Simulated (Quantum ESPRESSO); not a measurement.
# ZrS2 (P-3m1): phonons by level of theory, part 3 of 3

Wanted: the same phonon run on ZrS2 (P-3m1) at several levels.

Quantum ESPRESSO 7.5; DFT LDA, scalar-relativistic, plane waves, PseudoDojo norm-conserving pseudopotentials.

So far. Step 31 (Linear response at Γ, Wu-Cohen GGA, GBRV ultrasoft): The acoustic modes at Γ come out as far as 5.6 cm⁻¹ from zero, where they should vanish, a small numerical error; the Born charges miss their sum rule by 0.070 e, too much: mesh or cutoff is short for the field response. Step 32 (Modes with the sum rule, Wu-Cohen GGA, GBRV ultrasoft): With Wu-Cohen GGA and GBRV ultrasoft the highest optical mode lies at 322 cm⁻¹, -1.1 % from the first level, in a cell 5.9 % larger.

## Step 33: A frozen mode, Wu-Cohen GGA, GBRV ultrasoft

Input file frozen.in:

```
&control
   calculation = 'scf'
   prefix = 'x'
   outdir = './tmp'
   pseudo_dir = './pseudo'
   tprnfor = .true.
/
&system
   ibrav = 0
   nat = 3
   ntyp = 2
   ecutwfc = 40.0
   ecutrho = 240.0
   input_dft = 'wc'
   occupations = 'fixed'
   nbnd = 14
/
&electrons
   conv_thr = 1.0d-11
   mixing_beta = 0.7
   electron_maxstep = 100
/
ATOMIC_SPECIES
 Zr     91.2240  Zr.upf
 S      32.0600  S.upf
CELL_PARAMETERS angstrom
     3.631745282    0.000000000    0.000000000
    -1.815872640    3.145183676    0.000000000
     0.000000000    0.000000000    5.870481149
ATOMIC_POSITIONS crystal
 Zr     0.000000000   0.000000000   0.001795969
 S      0.666666667   0.333333333   0.749649621
 S      0.333333333   0.666666667   0.245240065
K_POINTS automatic
 9 9 4 0 0 0
```

Command:

```
OMP_NUM_THREADS=1 mpirun -n 8 pw.x -nk 8 -in frozen.in > frozen.out
```

The job ended after 7.2 s (8 MPI ranks of Arm Neoverse V1, shared host; 57 s of CPU time).

Read from the output:

```yaml
gap_on_the_k_mesh: 0.8024 eV
frequency_from_the_forces: 322.4 cm⁻¹
frequency_from_linear_response: 322.4 cm⁻¹
```

The forces give 322.4 cm⁻¹ against 322.4 cm⁻¹ from linear response after the sum rule.

## Step 34: A frozen mode, Wu-Cohen GGA, GBRV ultrasoft

Changes to frozen.in since step 33:

```diff
@@ -30,5 +30,5 @@
 ATOMIC_POSITIONS crystal
- Zr     0.000000000   0.000000000   0.001795969
- S      0.666666667   0.333333333   0.749649621
- S      0.333333333   0.666666667   0.245240065
+ Zr     0.002026780   0.003351774   0.000000000
+ S      0.663783061   0.328564137   0.752204778
+ S      0.330449728   0.661897470   0.247795222
 K_POINTS automatic
```

It took 19 s on 8 MPI ranks; 2.6 min of CPU time.

Numbers from this step:

```yaml
frequency_from_the_forces: 157.7 cm⁻¹
frequency_from_linear_response: 157.1 cm⁻¹
```

The forces give 157.7 cm⁻¹ against 157.1 cm⁻¹ from linear response after the sum rule.

## Step 35: Relaxing the cell and atoms, vdW-DF-cx, GBRV ultrasoft

The potential files stay those of the level before; they were made for another functional, which input_dft overrides.

This step: DFT vdW-DF-cx, scalar-relativistic, plane waves, GBRV ultrasoft pseudopotentials (Quantum ESPRESSO 7.5).

Input file relax.in:

```
&control
   calculation = 'vc-relax'
   prefix = 'x'
   outdir = './tmp'
   pseudo_dir = './pseudo'
   tprnfor = .true.
   tstress = .true.
   forc_conv_thr = 2.0d-05
   etot_conv_thr = 1.0d-07
   nstep = 40
/
&system
   ibrav = 0
   nat = 3
   ntyp = 2
   ecutwfc = 48
   ecutrho = 288.0
   input_dft = 'vdw-df-cx'
   occupations = 'fixed'
   nbnd = 14
/
&electrons
   conv_thr = 1.0d-11
   mixing_beta = 0.7
   electron_maxstep = 100
/
&ions
/
&cell
   press_conv_thr = 0.2
/
ATOMIC_SPECIES
 Zr     91.2240  Zr.upf
 S      32.0600  S.upf
CELL_PARAMETERS angstrom
     3.596063989    0.000000000    0.000000000
    -1.798031992    3.114282769    0.000000000
     0.000000000    0.000000000    5.652541887
ATOMIC_POSITIONS crystal
 Zr     0.000000000   0.000000000   0.000000000
 S      0.666666667   0.333333333   0.743139567
 S      0.333333333   0.666666667   0.256860433
K_POINTS automatic
 12 12 6 0 0 0
```

Command:

```
OMP_NUM_THREADS=1 mpirun -n 8 pw.x -nk 8 -in relax.in > relax.out
```

Elapsed: 3.4 min, on 8 MPI ranks.

Relaxation path:

```csv
step,energy less that of the first step (eV),largest force (eV/Å),pressure (GPa),volume (Å³)
1,0.0000,0.2671,3.07,63.30
2,-0.0142,0.0104,1.03,64.30
3,-0.0161,0.0862,0.19,64.81
4,-0.0166,0.0939,0.03,64.99
5,-0.0170,0.0893,-0.04,65.12
6,-0.0176,0.0763,-0.08,65.28
7,-0.0182,0.0535,-0.10,65.49
8,-0.0189,0.0177,-0.08,65.79
9,-0.0192,0.0113,-0.04,66.03
10,-0.0193,0.0195,-0.01,66.13
11,-0.0195,0.0195,0.02,66.22
12,-0.0196,0.0084,0.02,66.22
13,-0.0196,0.0021,0.01,66.20
14,-0.0196,0.0001,0.00,66.19
15,-0.0197,0.0001,0.00,66.19
```

```csv
"conventional cell, symmetrised",before,after,change
a (Å),3.596,3.633,+1.0 %
b (Å),3.596,3.633,+1.0 %
c (Å),5.653,5.791,+2.5 %
volume (Å³/atom),21.10,22.06,+4.6 %
```

The atoms that moved most (Å, as changes of fractional coordinates times the final cell):

```csv
atom,dx,dy,dz,length
S2,0.000,0.000,0.026,0.026
S3,0.000,0.000,-0.026,0.026
```

Final coordinates:

```
Zr S
1.0
     3.63274    0.00000    0.00000
    -1.81637    3.14604    0.00000
     0.00000    0.00000    5.79142
Zr S
1 2
Cartesian
  0.0000 0.0000 0.0000
  1.8164 1.0487 4.3299
  0.0000 2.0974 1.4615
```

Read from the output:

```yaml
volume_per_atom: 22.06 Å³
pressure: 0.001667 GPa
gap_on_the_k_mesh: 0.7040 eV
```

The volume changes by +4.6 % from the cell with which this run began.

## Step 36: Self-consistent run for the response, vdW-DF-cx, GBRV ultrasoft

Input file scf.in:

```
&control
   calculation = 'scf'
   prefix = 'x'
   outdir = './tmp'
   pseudo_dir = './pseudo'
   tprnfor = .true.
   tstress = .true.
/
&system
   ibrav = 0
   nat = 3
   ntyp = 2
   ecutwfc = 40.0
   ecutrho = 240.0
   input_dft = 'vdw-df-cx'
   occupations = 'fixed'
   nbnd = 14
/
&electrons
   conv_thr = 1.0d-12
   mixing_beta = 0.7
   electron_maxstep = 100
/
ATOMIC_SPECIES
 Zr     91.2240  Zr.upf
 S      32.0600  S.upf
CELL_PARAMETERS angstrom
     3.632739443    0.000000000    0.000000000
    -1.816369720    3.146044643    0.000000000
     0.000000000    0.000000000    5.791423575
ATOMIC_POSITIONS crystal
 Zr     0.000000000   0.000000000   0.000000000
 S      0.666666667   0.333333333   0.747646864
 S      0.333333333   0.666666667   0.252353136
K_POINTS automatic
 9 9 4 0 0 0
```

Command:

```
OMP_NUM_THREADS=1 mpirun -n 8 pw.x -nk 8 -in scf.in > scf.out
```

The job ended after 19 s (8 MPI ranks; 2.5 min of CPU time).

This step gave:

```yaml
pressure: 0.003667 GPa
gap_on_the_k_mesh: 0.7422 eV
```

## Step 37: Linear response at Γ, vdW-DF-cx, GBRV ultrasoft

It starts from a fresh copy of the ground state of step 36.

Input file ph.in:

```
phonons
&inputph
   prefix = 'x'
   outdir = './tmp'
   fildyn = 'g.dyn'
   tr2_ph = 1.0d-18
   epsil = .true.
/
0.000000000000 0.000000000000 0.000000000000
```

Command:

```
OMP_NUM_THREADS=1 mpirun -n 8 ph.x -nk 8 -in ph.in > ph.out
```

The job ended after 4.3 min (8 MPI ranks).

This step gave:

```yaml
miss_of_the_charge_sum_rule: 0.06433 e
largest_acoustic_frequency_at_the_zone_centre_before_the_sum_rule: 4.43 cm⁻¹
highest_optical_zone_centre_mode_no_lo_to_term: 323.7 cm⁻¹
lowest_optical_zone_centre_mode: 156.6 cm⁻¹
mean_high_frequency_dielectric_constant: 10.50
largest_born_charge_in_size_third_of_the_trace: 5.428 e
```

Born charge (rows field, columns displacement), before the sum rule (e), principal values of the symmetric part by kind of site:

```csv
atom,atoms with these values,low,middle,high,mean
Zr1,1,2.06,7.11,7.11,5.43
S2,2,-3.59,-3.59,-1.03,-2.74
```

In full for Zr1:

```
7.11 0.00 0.00
0.00 7.11 0.00
0.00 0.00 2.06
```

The acoustic modes at Γ come out as far as 4.4 cm⁻¹ from zero, where they should vanish, a small numerical error; the Born charges miss their sum rule by 0.064 e, too much: mesh or cutoff is short for the field response.

## Step 38: Modes with the sum rule, vdW-DF-cx, GBRV ultrasoft

Input file dynmat.in:

```
&input
   fildyn = 'g.dyn'
   asr = 'crystal'
   fileig = 'dynmat.eig'
   lperm = .true.
/
```

Command:

```
dynmat.x -in dynmat.in > dynmat.out
```

Run time: 0.46 s. Hardware: 1 thread.

This step gave:

- highest optical zone-centre mode (no LO-TO term): 323.8 cm⁻¹
- lowest optical zone-centre mode: 156.8 cm⁻¹
- mean static dielectric constant: 38.02

Unit eigenvectors of the mass-weighted matrix after the sum rule; no LO-TO term. Modes at Γ, with each element's share of the kinetic energy:

```csv
mode,frequency (cm⁻¹),symmetry,Zr %,S %
1,0.0,acoustic,59,41
2,0.0,acoustic,59,41
3,0.0,acoustic,59,41
4,156.8,Eu,41,59
5,156.8,Eu,41,59
6,249.9,Eg,0,100
7,249.9,Eg,0,100
8,317.0,A1g,0,100
9,323.8,A2u,41,59
```

With vdW-DF-cx and GBRV ultrasoft the highest optical mode lies at 324 cm⁻¹, -0.7 % from the first level, in a cell 4.6 % larger.

## Step 39: Check by a frozen phonon, vdW-DF-cx, GBRV ultrasoft

Input file frozen.in:

```
&control
   calculation = 'scf'
   prefix = 'x'
   outdir = './tmp'
   pseudo_dir = './pseudo'
   tprnfor = .true.
/
&system
   ibrav = 0
   nat = 3
   ntyp = 2
   ecutwfc = 40.0
   ecutrho = 240.0
   input_dft = 'vdw-df-cx'
   occupations = 'fixed'
   nbnd = 14
/
&electrons
   conv_thr = 1.0d-11
   mixing_beta = 0.7
   electron_maxstep = 100
/
ATOMIC_SPECIES
 Zr     91.2240  Zr.upf
 S      32.0600  S.upf
CELL_PARAMETERS angstrom
     3.632739443    0.000000000    0.000000000
    -1.816369720    3.146044643    0.000000000
     0.000000000    0.000000000    5.791423575
ATOMIC_POSITIONS crystal
 Zr     0.000000000   0.000000000   0.001820485
 S      0.666666667   0.333333333   0.745056827
 S      0.333333333   0.666666667   0.249763099
K_POINTS automatic
 9 9 4 0 0 0
```

Command:

```
OMP_NUM_THREADS=1 mpirun -n 8 pw.x -nk 8 -in frozen.in > frozen.out
```

The job ended after 17 s (8 MPI ranks).

Numbers from this step:

- gap on the k-mesh: 0.7473 eV
- frequency from the forces: 323.7 cm⁻¹
- frequency from linear response: 323.8 cm⁻¹

The forces give 323.7 cm⁻¹ against 323.8 cm⁻¹ from linear response after the sum rule.

## Step 40: A frozen mode, vdW-DF-cx, GBRV ultrasoft

Changes to frozen.in since step 39:

```diff
@@ -30,5 +30,5 @@
 ATOMIC_POSITIONS crystal
- Zr     0.000000000   0.000000000   0.001820485
- S      0.666666667   0.333333333   0.745056827
- S      0.333333333   0.666666667   0.249763099
+ Zr     0.001872252   0.003351472   0.000000000
+ S      0.664003169   0.328565442   0.747646864
+ S      0.330669836   0.661898775   0.252353136
 K_POINTS automatic
```

The job ended after 30 s (8 MPI ranks; 4 min of CPU time).

Numbers from this step:

```
gap on the k-mesh              : 0.7470 eV
frequency from the forces      : 157.2 cm⁻¹
frequency from linear response : 156.8 cm⁻¹
```

The forces give 157.2 cm⁻¹ against 156.8 cm⁻¹ from linear response after the sum rule.

## Step 41: Relaxation, LDA, JTH PAW

The potential files change with the level, under the same file names as before.

This step: DFT LDA, scalar-relativistic, plane waves, JTH PAW pseudopotentials (Quantum ESPRESSO 7.5).

Changes to relax.in since step 35:

```diff
@@ -16,4 +16,3 @@
    ecutwfc = 48
-   ecutrho = 288.0
-   input_dft = 'vdw-df-cx'
+   ecutrho = 240.0
    occupations = 'fixed'
```

Command:

```
OMP_NUM_THREADS=1 mpirun -n 8 pw.x -nk 8 -in relax.in > relax.out
```

It took 76 s on 8 MPI ranks.

Little changed from the start: no atom moved by 0.005 Å and no cell edge by 0.1 %.

This step gave:

```
volume per atom   : 21.06 Å³
pressure          : -6.67e-4 GPa
gap on the k-mesh : 0.4598 eV
```

## Step 42: Ground state, LDA, JTH PAW

Input file scf.in:

```
&control
   calculation = 'scf'
   prefix = 'x'
   outdir = './tmp'
   pseudo_dir = './pseudo'
   tprnfor = .true.
   tstress = .true.
/
&system
   ibrav = 0
   nat = 3
   ntyp = 2
   ecutwfc = 40.0
   ecutrho = 200.0
   occupations = 'fixed'
   nbnd = 14
/
&electrons
   conv_thr = 1.0d-12
   mixing_beta = 0.7
   electron_maxstep = 100
/
ATOMIC_SPECIES
 Zr     91.2240  Zr.upf
 S      32.0600  S.upf
CELL_PARAMETERS angstrom
     3.593624358    0.000000000    0.000000000
    -1.796812178    3.112169987    0.000000000
     0.000000000    0.000000000    5.649366534
ATOMIC_POSITIONS crystal
 Zr     0.000000000   0.000000000   0.000000000
 S      0.666666667   0.333333333   0.742979546
 S      0.333333333   0.666666667   0.257020454
K_POINTS automatic
 9 9 4 0 0 0
```

Command:

```
OMP_NUM_THREADS=1 mpirun -n 8 pw.x -nk 8 -in scf.in > scf.out
```

The job ended after 6.2 s (8 MPI ranks; 48 s of CPU time).

Read from the output:

```yaml
pressure: -0.03367 GPa
gap_on_the_k_mesh: 0.5056 eV
```

## Step 43: Linear response at Γ, LDA, JTH PAW

It starts from a fresh copy of the ground state of step 42.

ph.in is that of step 37.

Command:

```
OMP_NUM_THREADS=1 mpirun -n 8 ph.x -nk 8 -in ph.in > ph.out
```

The job ended after 2.5 min (8 MPI ranks; 20 min of CPU time).

Numbers from this step:

```yaml
miss_of_the_charge_sum_rule: 0.08887 e
largest_acoustic_frequency_at_the_zone_centre_before_the_sum_rule: -0.71 cm⁻¹
highest_optical_zone_centre_mode_no_lo_to_term: 326.9 cm⁻¹
lowest_optical_zone_centre_mode: 164.6 cm⁻¹
mean_high_frequency_dielectric_constant: 11.87
largest_born_charge_in_size_third_of_the_trace: 5.570 e
```

Born charge (rows field, columns displacement), before the sum rule (e), principal values of the symmetric part by kind of site:

```csv
atom,atoms with these values,low,middle,high,mean
Zr1,1,2.26,7.23,7.23,5.57
S2,2,-3.66,-3.66,-1.13,-2.82
```

In full for Zr1:

```
7.23 0.00 0.00
0.00 7.23 0.00
0.00 0.00 2.26
```

The acoustic modes at Γ come out as far as 0.7 cm⁻¹ from zero, where they should vanish, a small numerical error; the Born charges miss their sum rule by 0.089 e, too much: mesh or cutoff is short for the field response.

## Step 44: Modes with the sum rule, LDA, JTH PAW

dynmat.in is that of step 38.

Command:

```
dynmat.x -in dynmat.in > dynmat.out
```

Elapsed: 0.46 s, on 1 thread.

This step gave:

| Item | Value |
| --- | --- |
| mean static dielectric constant | 38.99 |

Unit eigenvectors of the mass-weighted matrix after the sum rule; no LO-TO term. The modes at Γ (shares of kinetic energy by element, %):

```csv
mode,frequency (cm⁻¹),symmetry,Zr %,S %
1,0.0,acoustic,59,41
2,0.0,acoustic,59,41
3,0.0,acoustic,59,41
4,164.6,Eu,41,59
5,164.6,Eu,41,59
6,255.4,Eg,0,100
7,255.4,Eg,0,100
8,321.7,A1g,0,100
9,326.9,A2u,41,59
```

With LDA and JTH PAW the highest optical mode lies at 327 cm⁻¹, +0.2 % from the first level, in a cell 0.2 % smaller.

## Step 45: All levels side by side

Crystal sum rule. Levels:

```csv
functional,potentials,ecutwfc (Ry),k mesh,volume (Å³/atom),pressure (GPa),gap (eV),optical mode 1 (cm⁻¹),optical mode 2 (cm⁻¹),optical mode 3 (cm⁻¹),optical mode 4 (cm⁻¹),optical mode 5 (cm⁻¹),optical mode 6 (cm⁻¹),mean ε∞,CPU time (s)
LDA,PseudoDojo norm-conserving,70,9x9x4,21.1,0,0.507,163.8,163.8,255.4,255.4,321,326.1,11.85,2251
PBEsol,PseudoDojo norm-conserving,66,9x9x4,22.36,0.01,0.803,157.6,157.6,250.2,250.2,312.7,323.2,10.41,2221
PBE,PseudoDojo norm-conserving,66,9x9x4,26.02,0.02,1.146,144.9,144.9,242.9,242.9,304.2,318.6,7.994,3129
PBE+D3(BJ),GBRV ultrasoft,40,9x9x4,21.79,0.01,0.697,156.5,156.5,250.6,250.6,321.6,323.6,10.46,1560
Wu-Cohen GGA,GBRV ultrasoft,40,9x9x4,22.35,0,0.798,157.1,157.1,249.7,249.7,311.9,322.4,10.43,1549
vdW-DF-cx,GBRV ultrasoft,40,9x9x4,22.06,0,0.742,156.8,156.8,249.9,249.9,317,323.8,10.51,2202
LDA,JTH PAW,40,9x9x4,21.06,-0.03,0.506,164.6,164.6,255.4,255.4,321.7,326.9,11.87,1267
```

## Step 46: What came out

```
space group after relaxation                                                            : P-3m1
volume per atom                                                                         : 21.1 Å³
gap on the k-mesh                                                                       : 0.507 eV
highest optical zone-centre mode (no LO-TO term)                                        : 326.1 cm⁻¹
lowest optical zone-centre mode                                                         : 163.8 cm⁻¹
highest mode moved by the LO-TO term (probably not converged in the k mesh)             : 346.7 cm⁻¹
mean high-frequency dielectric constant (probably not converged in the k mesh)          : 11.9
largest Born charge in size (third of the trace) (probably not converged in the k mesh) : 5.57 e
mean static dielectric constant (probably not converged in the k mesh)                  : 39.2
imaginary optical modes at the zone centre, first level (no q mesh in this session)     : none
highest listed optical mode, LDA with PseudoDojo NC                                     : 326.1 cm⁻¹
highest listed optical mode, PBEsol with PseudoDojo NC                                  : 323.2 cm⁻¹
highest listed optical mode, PBE with PseudoDojo NC                                     : 318.6 cm⁻¹
highest listed optical mode, PBE+D3(BJ) with GBRV ultrasoft                             : 323.6 cm⁻¹
highest listed optical mode, Wu-Cohen GGA with GBRV ultrasoft                           : 322.4 cm⁻¹
highest listed optical mode, vdW-DF-cx with GBRV ultrasoft                              : 323.8 cm⁻¹
highest listed optical mode, LDA with JTH PAW                                           : 326.9 cm⁻¹
```

**Reading.** Counted from their means, the levels span 22.2 % in volume and 2.6 % in the highest listed mode. ε∞ runs from 7.994 to 11.87 over the levels. At the LDA level the optical modes of ZrS2 (P-3m1) at the zone centre (no LO-TO term) run from 164 to 326 cm⁻¹. Along the directions run, the highest mode that the macroscopic field moves lies at 347 cm⁻¹. Lattice motion raises the mean dielectric constant from 11.85 to 39.24. The Born charges miss their sum rule by 0.085 e, a sign that the k mesh or the cutoff is short for the field response. ε∞, the Born charges and what follows from them are probably not converged in the k mesh. Of the 6 optical modes, 3 are infrared active alone and 3 are Raman active alone; inversion symmetry keeps the two sets apart. These are harmonic frequencies at zero temperature: anharmonic shifts and linewidths and thermal expansion are left out. The structure comes from a database and need not be the phase that is stable at ambient conditions.

Comparison with the measured values:

| quantity | measured | LDA PseudoDojo norm-conserving, Quantum ESPRESSO | PBEsol PseudoDojo norm-conserving, Quantum ESPRESSO | PBE PseudoDojo norm-conserving, Quantum ESPRESSO | PBE D3(BJ) GBRV ultrasoft, Quantum ESPRESSO | Wu-Cohen GBRV ultrasoft, Quantum ESPRESSO | vdW-DF-cx GBRV ultrasoft, Quantum ESPRESSO | LDA JTH, Quantum ESPRESSO |
| --- | --- | --- | --- | --- | --- | --- | --- | --- |
| lattice constant a (Å) | 3.663 | 3.596 (-1.8 %) | 3.627 (-1.0 %) | 3.685 (+0.6 %) | 3.633 (-0.8 %) | 3.632 (-0.9 %) | 3.633 (-0.8 %) | 3.594 (-1.9 %) |
| lattice constant c (Å) | 5.821 | 5.653 (-2.9 %) | 5.886 (+1.1 %) | 6.637 (+14.0 %) | 5.717 (-1.8 %) | 5.870 (+0.9 %) | 5.791 (-0.5 %) | 5.649 (-2.9 %) |
| band gap (gap on the k-mesh) (eV) | 1.68 | 0.51 (-1.17 eV) | 0.76 (-0.92 eV) | 1.12 (-0.56 eV) | 0.66 (-1.02 eV) | 0.75 (-0.93 eV) | 0.70 (-0.98 eV) | 0.46 (-1.22 eV) |
| Raman mode, Eg in-plane (cm⁻¹) | 248.8 | - | 250 (+0.6 %) | 243 (-2.4 %) | - | 250 (+0.4 %) | 250 (+0.4 %) | 255 (+2.7 %) |
| Raman mode, A1g out-of-plane (cm⁻¹) | 332.7 | - | 313 (-6.0 %) | 304 (-8.6 %) | - | 312 (-6.3 %) | 317 (-4.7 %) | 322 (-3.3 %) |

Measured values from arxiv:2212.01429 (2022), arxiv:2210.12074 (2022) and pmc:11193816 (2024).

How well it matches: The lattice constant a is off by -1.8 % at LDA PseudoDojo norm-conserving, Quantum ESPRESSO: a clear miss. Of the levels listed, nearest comes PBE PseudoDojo norm-conserving, Quantum ESPRESSO (+0.6 %). The lattice constant c is off by -2.9 % at LDA PseudoDojo norm-conserving, Quantum ESPRESSO: a clear miss. Of the levels listed, nearest comes vdW-DF-cx GBRV ultrasoft, Quantum ESPRESSO (-0.5 %). The band gap is off by -1.17 eV at LDA PseudoDojo norm-conserving, Quantum ESPRESSO. Of the levels listed, nearest comes PBE PseudoDojo norm-conserving, Quantum ESPRESSO (-0.56 eV). Local and semilocal functionals usually give gaps below the measured ones. The computed gap is read on a k-mesh, which can miss the band edges. Zero-point and thermal motion shift the measured gap. For the Raman mode, of the levels listed nearest comes Wu-Cohen GBRV ultrasoft, Quantum ESPRESSO (+0.4 %, good agreement) and farthest LDA JTH, Quantum ESPRESSO (+2.7 %, good agreement). For the Raman mode, of the levels listed nearest comes LDA JTH, Quantum ESPRESSO (-3.3 %, fair agreement) and farthest PBE PseudoDojo norm-conserving, Quantum ESPRESSO (-8.6 %, a clear miss). The grades are ours: good and fair within 0.7 and 1.5 % for the lattice constant a, 0.8 and 2 % for the lattice constant c and 3 and 7 % for the Raman mode. For lattice constants and Raman mode the calculation has a static lattice, without zero-point motion or thermal expansion. Limits of convergence are named above.

[Host names and launcher messages were left out of these logs when they were recorded.]

[Logs are printed without paths, hosts, clocks, repeated set-up lines and the standing remarks that a program may print on its own settings, such as how far it seeks lower states.]

[Hosts, paths, dates, database ids (printed as entryN), source tags and the programs' standing remarks are cut or masked in the printed files.]
